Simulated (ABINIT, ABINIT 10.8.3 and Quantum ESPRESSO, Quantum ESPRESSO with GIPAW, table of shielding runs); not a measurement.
## BaO in space group Fm-3m: GIPAW and the converse approach side by side

How well do two plane-wave methods agree on the shieldings of BaO in space group Fm-3m?

Program: ABINIT 10.8.3 and Quantum ESPRESSO with GIPAW. Level of theory: DFT, plane-wave PAW; levels as the steps name them. Results are calculated unless marked as measured.

Report form: the programs' logs are mostly left out.

The database entry behind the starting cell differs from later determinations by our own check (about 0.7 % short), so it need not match the best structure at ambient conditions.

**1. The structure**

It takes space group Fm-3m (No. 225, cubic). Conventional cell: a = 5.500 Å, b = 5.500 Å, c = 5.500 Å, α = 90.00°, β = 90.00°, γ = 90.00°. Nearest to Ba lie 6 O at 2.75 Å. O has 6 Ba at 2.75 Å nearest. Farther neighbours and most contacts between anions are not listed.

**2. GIPAW: ground state**

The first road is linear response to a uniform field, which keeps the symmetry and yields every site at once.

A patched development version of Quantum ESPRESSO; PAW files made with ld1.x from the pslibrary 1.0.0 recipes.

Input file scf.in:

```
&control
  calculation = 'scf'
  prefix = 'x'
  outdir = './tmp/'
  pseudo_dir = './'
/
&system
  ibrav = 0
  nat = 2
  ntyp = 2
  ecutwfc = 55
  ecutrho = 330
  nbnd = 10
/
&electrons
  conv_thr = 1.0d-10
  mixing_beta = 0.7
  electron_maxstep = 100
/
ATOMIC_SPECIES
  Ba 137.327 Ba.pbe-spn-kjpaw_psl.1.0.0-gipaw.UPF
  O 15.999 O.pbe-n-kjpaw_psl.1.0.0-gipaw.UPF
CELL_PARAMETERS angstrom
  0.00000000 2.75000000 2.75000000
  2.75000000 0.00000000 2.75000000
  2.75000000 2.75000000 0.00000000
ATOMIC_POSITIONS crystal
  Ba 0.00000000 0.00000000 0.00000000
  O 0.50000000 0.50000000 0.50000000
K_POINTS automatic
  8 8 8 0 0 0
```

Run with:

```
$ mpirun -np 4 pw.x -nk 4 -in scf.in > scf.out
```

Elapsed: 21 s, on 4 MPI ranks of Arm Neoverse V1, shared host; peak memory 0.42 GiB.

**3. GIPAW: response**

Input file nmr.in:

```
&inputgipaw
  job = 'nmr'
  prefix = 'x'
  tmp_dir = './tmp/'
  restart_mode = 'from_scratch'
  verbosity = 'low'
  q_gipaw = 0.01
  spline_ps = .true.
  conv_threshold = 1.0d-11
  use_nmr_macroscopic_shape = .false.
  pawproj(1) = .true.
  pawproj(2) = .true.
/
```

Run with:

```
$ mpirun -np 4 gipaw.x -in nmr.in > nmr.out
```

It took 73 s on 4 MPI ranks; peak memory 0.28 GiB.

**4. Converse method: dipole on Ba1; PBE, zora 0, 22 Ha, 4×4×4 (4 shifts)**

A nuclear dipole of one atomic unit is put on one atom. The ground state with the dipole is followed by the k-derivatives of the wave functions, and the induced orbital moment, with its sign turned, is the shielding tensor applied to the dipole's direction; the site's symmetry gives the rest. The dipole breaks time reversal, so the whole zone is sampled. JTH 2.0 datasets hold the cores' Lamb term.

Input file run.abi:

```
ndtset 2
acell 3*1.0 Angstrom
rprim
  0.00000000 2.75000000 2.75000000
  2.75000000 0.00000000 2.75000000
  2.75000000 2.75000000 0.00000000
natom 2
ntypat 2
znucl 56 8
typat 1 2
xred
  0.00000000 0.00000000 0.00000000
  0.50000000 0.50000000 0.50000000
pseudos "Ba_PBE_JTH.xml, O_PBE_JTH.xml"
ecut 22
pawecutdg 44
pawovlp -1
kptopt 3
ngkpt 4 4 4
nshiftk 4
shiftk 0.5 0.5 0.5  0.5 0 0  0 0.5 0  0 0 0.5
nband 8
occopt 1
nsym 1
symmorphi 0
istwfk *1
chkprim 0
chksymbreak 0
chksymtnons 0
optforces 0
optstress 0
pawcpxocc 2
usexcnhat 0
paral_atom 0
paral_kgb 0
prtden 0
prteig 0
prtebands 0
prtgsr 0
natnd 1
iatnd 1
atndlist 1 0 0
tolvrs1 1d-11
nstep1 50
rfddk2 1
rfdir2 1 1 1
iscf2 -3
getwfk2 -1
orbmag2 2
tolwfr2 1d-18
nstep2 30
prtwf2 0
```

Run with:

```
$ abinit run.abi > log
```

Along the dipole the shielding is 4378.9 ppm. The Chern vector, which should vanish, has length 8.1e-07. In mesh series on salts like this, lengths over 2.5e-7 went with errors from several ppm on light ions to many hundreds on heavy ones, so the run counts as not converged.

**5. Converse method: dipole on Ba1; PBE, zora 0, 22 Ha, 3×3×3 (4 shifts)**

Against the first converse run the mesh is changed, to see how fast the orbital moment converges.

run.abi, as its differences from that of step 4:

```diff
@@ -18,3 +18,3 @@
 kptopt 3
-ngkpt 4 4 4
+ngkpt 3 3 3
 nshiftk 4
```

Run with:

```
$ abinit run.abi > log
```

Along the dipole the shielding is 4436.8 ppm. The Chern vector, which should vanish, has length 3.3e-06. In mesh series on salts like this, lengths over 2.5e-7 went with errors from several ppm on light ions to many hundreds on heavy ones, so the run counts as not converged.

**6. Converse method: dipole on Ba1; LDA, zora 0, 22 Ha, 3×3×3 (4 shifts)**

Against the PBE run at zora 0 on the same mesh, the functional is changed.

run.abi, as its differences from that of step 5:

```diff
@@ -13,3 +13,3 @@
   0.50000000 0.50000000 0.50000000
-pseudos "Ba_PBE_JTH.xml, O_PBE_JTH.xml"
+pseudos "Ba_LDA_JTH.xml, O_LDA_JTH.xml"
 ecut 22
```

Run with:

```
$ abinit run.abi > log
```

Along the dipole the shielding is 4348.6 ppm. The Chern vector, which should vanish, has length 4.2e-06. In mesh series on salts like this, lengths over 2.5e-7 went with errors from several ppm on light ions to many hundreds on heavy ones, so the run counts as not converged.

**7. All levels side by side**

The runs with the dipole on the other atom differ from those above in iatnd alone.

```
                               level  dipole on  shielding along it (ppm)  Chern vector
PBE, zora 0, 22 Ha, 4×4×4 (4 shifts)        Ba1                    4378.9       8.1e-07
PBE, zora 0, 22 Ha, 4×4×4 (4 shifts)         O2                    -474.8       3.3e-07
PBE, zora 0, 22 Ha, 3×3×3 (4 shifts)        Ba1                    4436.8       3.3e-06
PBE, zora 0, 22 Ha, 3×3×3 (4 shifts)         O2                    -475.7       6.1e-07
LDA, zora 0, 22 Ha, 3×3×3 (4 shifts)        Ba1                    4348.6       4.2e-06
LDA, zora 0, 22 Ha, 3×3×3 (4 shifts)         O2                    -517.9       8.4e-07
```

Isotropic shieldings in ppm, all without the macroscopic shape term. Core time is summed over the runs of a row, on shared hosts.

```csv
method,functional,relativity,cutoff,mesh,core time,σ Ba1,σ O2
GIPAW,PBE,scalar,55 Ry,8×8×8,6.3 min,4422.8,-471.9
converse (too coarse for a site),PBE,zora 0,22 Ha,"4×4×4, 4 shifts",-,4378.9,-474.8
converse (too coarse for a site),PBE,zora 0,22 Ha,"3×3×3, 4 shifts",-,4436.8,-475.7
converse (too coarse for a site),LDA,zora 0,22 Ha,"3×3×3, 4 shifts",-,4348.6,-517.9
```

**8. Summary of results**

| Item | Value |
| --- | --- |
| σ_iso of 137Ba (Ba1), GIPAW | 4422.8 ppm |
| σ_iso of 137Ba (Ba1), converse, zora 0, not converged | 4378.9 ppm |
| σ_iso of 17O (O2), GIPAW | -471.9 ppm |
| σ_iso of 17O (O2), converse, zora 0, not converged | -474.8 ppm |

What this shows: On the finest mesh the Chern vector is over 2.5e-7 for the dipole on Ba1 and O2, so the converse value there is not converged with mesh or cutoff. The converse values lie -43.9 ppm (Ba1) and -2.8 ppm (O2) from GIPAW's. GIPAW's own mesh and cutoff were not varied. From mesh 3×3×3, 4 shifts to 4×4×4, 4 shifts the converse values move by -57.9 ppm (Ba1) and +0.9 ppm (O2). LDA in place of PBE moves Ba1 by -88.3 ppm and O2 by -42.2 ppm. The mesh is too coarse for a site at least, so part of that may be mesh error. pw.x replaced augmentation functions and says that this moves results, a possible part of the difference between the programs. This build of gipaw.x prints that it isn't audited and that its numbers are no references by themselves. No run here holds spin-orbit coupling, which is large on these heavy atoms and reaches their neighbours. Atoms are fixed at the given structure, with no thermal motion. The shape term of a sphere, left out, would add about 5 ppm to every shielding, by GIPAW's valence susceptibility.

[Logs are printed without paths, hosts, clocks, repeated set-up lines and the standing remarks that a program may print on its own settings, such as how far it seeks lower states.]

[Hosts, paths, dates, database ids (printed as entryN), source tags and the programs' standing remarks are cut or masked in the printed files.]

[This study's Quantum ESPRESSO runs used a patched development version (8.0dev).]
